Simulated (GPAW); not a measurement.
# Ge K ELNES/XANES of Cu2HgGeS4 (I-42m) from DFT

What does one-electron theory with a core hole give for the Ge K edge of Cu2HgGeS4 (I-42m)?

Main program and level: GPAW 26.7.0; X-ray absorption from dipole matrix elements to empty bands, plane-wave PAW LDA, without spin-orbit coupling.

## Step 1: Set-up

The structure is tetragonal, space group I-42m (No. 121). The conventional cell has a = 5.487 Å, b = 5.487 Å, c = 10.542 Å, α = 90.00°, β = 90.00°, γ = 90.00°. Nearest to Hg lie 4 S at 2.50 Å. Nearest to Ge lie 4 S at 2.28 Å. Cu has 4 S at 2.31 Å nearest. Nearest to S lie 1 Ge at 2.28 Å and 2 Cu at 2.31 Å and 1 Hg at 2.50 Å. Farther neighbours and most contacts between anions are not listed.

Coordinates:

```cif
data_structure
_symmetry_space_group_name_H-M 'P 1'
_symmetry_Int_Tables_number 1
_cell_length_a 6.5452
_cell_length_b 6.5452
_cell_length_c 6.5452
_cell_angle_alpha 130.434
_cell_angle_beta 130.434
_cell_angle_gamma 72.714
_cell_volume 158.72
loop_
_atom_site_label
_atom_site_type_symbol
_atom_site_fract_x
_atom_site_fract_y
_atom_site_fract_z
_atom_site_occupancy
Hg1 Hg 0.00000 0.00000 0.00000 1
Ge2 Ge 0.50000 0.50000 0.00000 1
Cu3 Cu 0.25000 0.75000 0.50000 1
Cu4 Cu 0.75000 0.25000 0.50000 1
S5 S 0.13580 0.60000 0.00000 1
S6 S 0.86420 0.86420 0.46420 1
S7 S 0.60000 0.13580 0.00000 1
S8 S 0.40000 0.40000 0.53580 1
```

## Step 2: The field without a hole

The ground state comes first: it tells whether the system has a gap, which decides how the excited electron is treated.

Input file scf.py:

```python
import numpy as np
from ase import Atoms
from ase.parallel import parprint, paropen
from gpaw import GPAW, PW, FermiDirac, Mixer, MixerDif, setup_paths
from gpaw.test import gen
setup_paths.insert(0, '.')
gen('Ge', name='nch1s', xcname='LDA', corehole=(1, 0, 0), write_xml=True)
from gpaw.mpi import world
world.barrier()

atoms = Atoms('HgGeCu2S4',
    cell=[[-2.74365, 2.74365, 5.27115],
     [2.74365, -2.74365, 5.27115],
     [2.74365, 2.74365, -5.27115]],
    scaled_positions=[[0, 0, 0],
     [0.5, 0.5, 0],
     [0.25, 0.75, 0.5],
     [0.75, 0.25, 0.5],
     [0.1358, 0.6, 0],
     [0.8642, 0.8642, 0.4642],
     [0.6, 0.1358, 0],
     [0.4, 0.4, 0.5358]],
    pbc=True)
atoms.calc = calc = GPAW(legacy_gpaw=True, mode=PW(430, force_complex_dtype=True), xc='LDA', setups={1: 'nch1s'},
    kpts={'size': (6, 6, 6), 'gamma': True}, occupations=FermiDirac(0.05),
    charge=0, mixer=Mixer(0.1, 5, 50), maxiter=150,
    convergence={'density': 0.0001, 'eigenstates': 1e-6}, txt='scf.txt')
energy = atoms.get_potential_energy() + calc.get_reference_energy()
ef = calc.get_fermi_level()
out = dict(energy=energy, fermi=ef, forces=atoms.get_forces().tolist())
parprint(f'all-electron energy {energy:.4f} eV, Fermi level {ef:.4f} eV')
ev = np.array([[calc.get_eigenvalues(k, s) for k in range(len(calc.get_ibz_k_points()))] for s in range(calc.get_number_of_spins())])
out['homo'], out['lumo'], out['counts'] = ev[ev < ef].max(), ev[ev > ef].min(), sorted(set((ev < ef).sum((0, 2)).tolist()))
out['filled'] = (ev[:, 0] < ef).sum(1).tolist()
import json
with paropen('out.json', 'w') as f:
    json.dump(out, f)
```

Run with:

```
> OMP_NUM_THREADS=1 mpirun -n 4 gpaw python scf.py
```

Numbers of over 12 decimals in the logs are rounded to 6 here.

Output:

```text
Input parameters:
  convergence: {density: 0.0001,
                eigenstates: 1e-06}
  kpts: {gamma: True,
         size: (6, 6, 6)}
  maxiter: 150
  mixer: {backend: pulay,
          beta: 0.1,
          method: separate,
          nmaxold: 5,
          weight: 50}
  mode: {ecut: 430.0,
         force_complex_dtype: True,
         name: pw}
  occupations: {fixmagmom: False,
                name: fermi-dirac,
                width: 0.05}
  setups: {1: nch1s}

Initialize ...

[... PAW data sets ...]

Reference energy: -723083.308665  # eV

Spin-paired calculation

[... convergence settings ...]
Symmetries present (total): 8
  [... symmetry matrices ...]

216 k-points: 6 x 6 x 6 Monkhorst-Pack grid + [1/12,1/12,1/12]
30 k-points in the irreducible part of the Brillouin zone
       k-points in crystal coordinates                weights
   0:     0.00000000    0.00000000    0.00000000          1/216
   1:     0.16666667   -0.16666667    0.00000000          4/216
   2:     0.16666667   -0.16666667    0.16666667          4/216
   3:     0.16666667    0.00000000    0.00000000          8/216
   4:     0.16666667    0.16666667   -0.16666667          2/216
   5:     0.33333333   -0.33333333    0.00000000          4/216
   6:     0.33333333   -0.33333333    0.16666667          8/216
   7:     0.33333333   -0.33333333    0.33333333          4/216
   8:     0.33333333   -0.16666667    0.00000000         16/216
   9:     0.33333333   -0.16666667    0.16666667          8/216
          ...
  29:     0.50000000    0.50000000    0.50000000          1/216

Wave functions: Plane wave expansion
  Cutoff energy: 430.000 eV
  Number of coefficients (min, max): 3199, 3238
  Pulay-stress correction: 0.000000 eV/Ang^3 (de/decut=0.000000)
  Using FFTW library
  Wavefunction extrapolation:
    Improved wavefunction reuse through dual PAW basis

Occupation numbers: Fermi-Dirac:
  width: 0.0500  # eV

Eigensolver
   Davidson(niter=2)

Densities:
  Coarse grid: 32*32*32 grid
  Fine grid: 64*64*64 grid
  Total Charge: 0.000000

Density mixing:
  Method: separate
  Backend: pulay
  Linear mixing parameter: 0.1
  old densities: 5
  Width of damping distribution: 1.1
  Damping of long wavelength oscillations: 50

[... Hamiltonian set-up ...]
Number of atoms: 8
Number of atomic orbitals: 50
Number of bands in calculation: 45
Number of valence electrons: 68
Bands to converge: occupied

... initialized

Initializing position-dependent things.

Density initialized from atomic densities
Creating initial wave functions:
  45 bands from LCAO basis set

               S

           Ge
         S
             Cu
              S   Cu
                S

           Hg

Atomic positions and initial magnetic moments

Positions:
   0 Hg     0.000000    0.000000    0.000000    ( 0.0000,  0.0000,  0.0000)
   1 Ge     0.000000    0.000000    5.271150    ( 0.0000,  0.0000,  0.0000)
   2 Cu     2.743650    0.000000    2.635575    ( 0.0000,  0.0000,  0.0000)
   3 Cu     0.000000    2.743650    2.635575    ( 0.0000,  0.0000,  0.0000)
   4 S      1.273602   -1.273602    3.878512    ( 0.0000,  0.0000,  0.0000)
   5 S      1.273602    1.273602    6.663788    ( 0.0000,  0.0000,  0.0000)
   6 S     -1.273602    1.273602    3.878512    ( 0.0000,  0.0000,  0.0000)
   7 S      1.470048    1.470048    1.392638    ( 0.0000,  0.0000,  0.0000)

Unit cell:
           periodic     x           y           z      points  spacing
  1. axis:    yes   -2.743650    2.743650    5.271150    32     0.1521
  2. axis:    yes    2.743650   -2.743650    5.271150    32     0.1521
  3. axis:    yes    2.743650    2.743650   -5.271150    32     0.1213

  Lengths:   6.545247   6.545247   6.545247
  Angles:  130.434082 130.434082  72.713760

Effective grid spacing dv^(1/3) = 0.1692

iter:   1   -39.104849
iter:   2   -38.271926   -1.00  -1.26
iter:   3   -37.608498   -1.40  -1.31
iter:   4   -37.519185   -1.92  -1.43
iter:   5   -37.395453   -1.96  -1.57
iter:   6   -37.356277   -2.13  -1.89
iter:   7   -37.352076   -3.02  -2.40
iter:   8   -37.351093c  -3.47  -2.60
iter:   9   -37.348846c  -4.04  -2.94
iter:  10   -37.348851c  -5.05  -3.23
iter:  11   -37.349079c  -4.79  -3.27
iter:  12   -37.348903c  -5.07  -3.41
iter:  13   -37.348899c  -5.81  -3.67
iter:  14   -37.348901c  -6.22c -3.73
iter:  15   -37.348888c  -6.33c -3.78
iter:  16   -37.348888c  -7.10c -4.26c

Converged after 16 iterations.

Dipole moment: (-0.000000, 0.000000, -0.000000) |e|*Ang

Energy contributions relative to reference atoms: (reference = -723083.308665)

Kinetic:        +38.935273
Potential:      -36.628294
External:        +0.000000
XC:             -37.734709
Entropy (-ST):   -0.001789
Local:           -1.920264
SIC:             +0.000000
--------------------------
Free energy:    -37.349783
Extrapolated:   -37.348888

Showing only first 2 kpts
 Kpt  Band  Eigenvalues  Occupancy
  0    32      5.33741    1.73451
  0    33      5.33741    1.73451
  0    34      5.35673    1.63232
  0    35      7.30967    0.00000

  1    32      4.93775    1.99990
  1    33      5.25640    1.94121
  1    34      6.31389    0.00000
  1    35      7.74923    0.00000

Fermi level: 5.43126

No gap
No difference between direct/indirect transitions

Forces in eV/Ang:
  0 Hg    0.00000    0.00000    0.00000
  1 Ge    0.00000    0.00000    0.00000
  2 Cu   -0.00000    0.00000    0.00000
  3 Cu    0.00000   -0.00000    0.00000
  4 S    -0.23221    0.23221   -0.47379
  5 S    -0.23221   -0.23221    0.47379
  6 S     0.23221   -0.23221   -0.47379
  7 S     0.23221    0.23221    0.47379
Scalar-relativistic atomic LDA calculation for Ge (Germanium, Z=32)
Core hole in 1s state (1s occupation: 2.0)
600 radial gridpoints.
|------------------------------------------------|
|------------------------------------------------|
[... the atom generator's iteration count ...]

Energy contributions:
-------------------------
Kinetic:    +2131.696277
XC:           -76.507741
Potential:  -4150.554705
-------------------------
Total:      -2095.366170

state      eigenvalue         ekin         rmax
-----------------------------------------------
1s^2.0 :  -401.842866   515.090131        0.031
2s^2.0 :   -50.305902    98.964053        0.176
2p^6.0 :   -44.029760    96.564637        0.141
3s^2.0 :    -6.161413    22.614711        0.543
3p^6.0 :    -4.240727    20.252387        0.543
3d^10.0:    -1.086330    14.971427        0.502
4s^2.0 :    -0.438785     2.517022        1.731
4p^2.0 :    -0.148734     1.354017        2.197
-----------------------------------------------
(units: Bohr and Hartree)

Generating PAW setup
Kinetic energy of the core from tauc = 2147.271331
Cutoffs:
rc(s)=1.900
rc(p)=1.900
rc(d)=1.900
rc(vbar)=1.710
rc(comp)=1.900
rc(nct)=1.900

Kinetic energy of the core states: 2123.954199
Charge: 0.0
Core electrons: 28.0
Valence electrons: 4.0
Pseudo-core charge: 2.362372
Shape function alpha=2.770
Pseudo-electron charge 6.607509
state    eigenvalue         norm
--------------------------------
4s(2) :    -0.438785     1.111852
*s    :     0.561215
4p(2) :    -0.148734     1.010717
*p    :     0.851266
*d    :     0.000000
--------------------------------

Diagonalizing with gridspacing h=0.050

state   all-electron     PAW
-------------------------------
4s:      -0.438785    -0.439067
4p:      -0.148734    -0.148919
*d:                    0.033272
*f:                    0.068661
-------------------------------
all-electron energy -723120.6576 eV, Fermi level 5.4313 eV
```

Run time: 22 s. Hardware: 4 MPI ranks of Intel Xeon Platinum 8488C (Sapphire Rapids), shared host; peak memory 0.26 GiB.

The mesh shows no gap, so the system is treated as a metal and the core electron is put at the Fermi level (neutral cell).

## Step 3: Reference energy of the cell

The photon energy needs a difference of total energies, so the cell and mesh of the coming hole run are first run without a hole.

This run holds the same structure in another cell (a 6.545 → 5.487 Å, b 6.545 → 5.487 Å, α 130.4 → 114.8°, β 130.4 → 114.8°, γ 72.7 → 90.0°).

Edit scf.py of step 2 so:

```diff
@@ -11,5 +11,5 @@
 atoms = Atoms('HgGeCu2S4',
-    cell=[[-2.74365, 2.74365, 5.27115],
-     [2.74365, -2.74365, 5.27115],
-     [2.74365, 2.74365, -5.27115]],
+    cell=[[-5.4873, 0, 0],
+     [0, 5.4873, 0],
+     [2.74365, -2.74365, -5.27115]],
     scaled_positions=[[0, 0, 0],
@@ -18,9 +18,9 @@
      [0.75, 0.25, 0.5],
-     [0.1358, 0.6, 0],
-     [0.8642, 0.8642, 0.4642],
-     [0.6, 0.1358, 0],
-     [0.4, 0.4, 0.5358]],
+     [0.4, 0.4, 0.2642],
+     [0.1358, 0.6, 0.7358],
+     [0.8642, 0.8642, 0.2642],
+     [0.6, 0.1358, 0.7358]],
     pbc=True)
 atoms.calc = calc = GPAW(legacy_gpaw=True, mode=PW(430, force_complex_dtype=True), xc='LDA', setups={1: 'nch1s'},
-    kpts={'size': (6, 6, 6), 'gamma': True}, occupations=FermiDirac(0.05),
+    kpts={'size': (5, 5, 5), 'gamma': True}, occupations=FermiDirac(0.1),
     charge=0, mixer=Mixer(0.1, 5, 50), maxiter=150,
```

Output:

```text
Input parameters:
  convergence: {density: 0.0001,
                eigenstates: 1e-06}
  kpts: {gamma: True,
         size: (5, 5, 5)}
  maxiter: 150
  mixer: {backend: pulay,
          beta: 0.1,
          method: separate,
          nmaxold: 5,
          weight: 50}
  mode: {ecut: 430.0,
         force_complex_dtype: True,
         name: pw}
  occupations: {fixmagmom: False,
                name: fermi-dirac,
[...]
<dir> UserWarning: Initial realspace grid (27,27,32) inconsistent with symmetries.
  warnings.warn(
<dir> UserWarning: Initial realspace grid (27,27,32) inconsistent with symmetries.
  warnings.warn(
<dir> UserWarning: Using symmetrized grid: (32,32,32).

  warnings.warn('Using symmetrized grid: ({},{},{}).\n'.format(*N_c))
<dir> UserWarning: Using symmetrized grid: (32,32,32).

  warnings.warn('Using symmetrized grid: ({},{},{}).\n'.format(*N_c))
all-electron energy -723120.6575 eV, Fermi level 5.5658 eV
[key lines of the parts left out:]
Converged after 16 iterations.
Dipole moment: (0.000000, -0.000000, 0.000000) |e|*Ang
Free energy:    -37.353001
Fermi level: 5.56577
```

Run time: 16 s. Hardware: 4 MPI ranks; peak memory 0.25 GiB.

Reference energy: -723120.657 eV with the cores included.

[end of part 1 of 2]

[Banner, clock and machine lines of the logs are left out without a mark of their own.]

[Logs are printed without paths, hosts, clocks, repeated set-up lines and the standing remarks that a program may print on its own settings, such as how far it seeks lower states.]

[Hosts, paths, dates, database ids (printed as entryN), source tags and the programs' standing remarks are cut or masked in the printed files.]

[Lists of maxima count a maximum above −3 eV only where it reaches 4 % of the highest in the window and stands out from its surroundings by 2 % of it (1.5 % where it reaches 55 %); shoulders and weaker maxima are passed over, and of the rest the first, up to two pre-edge ones and the few strongest are named.]
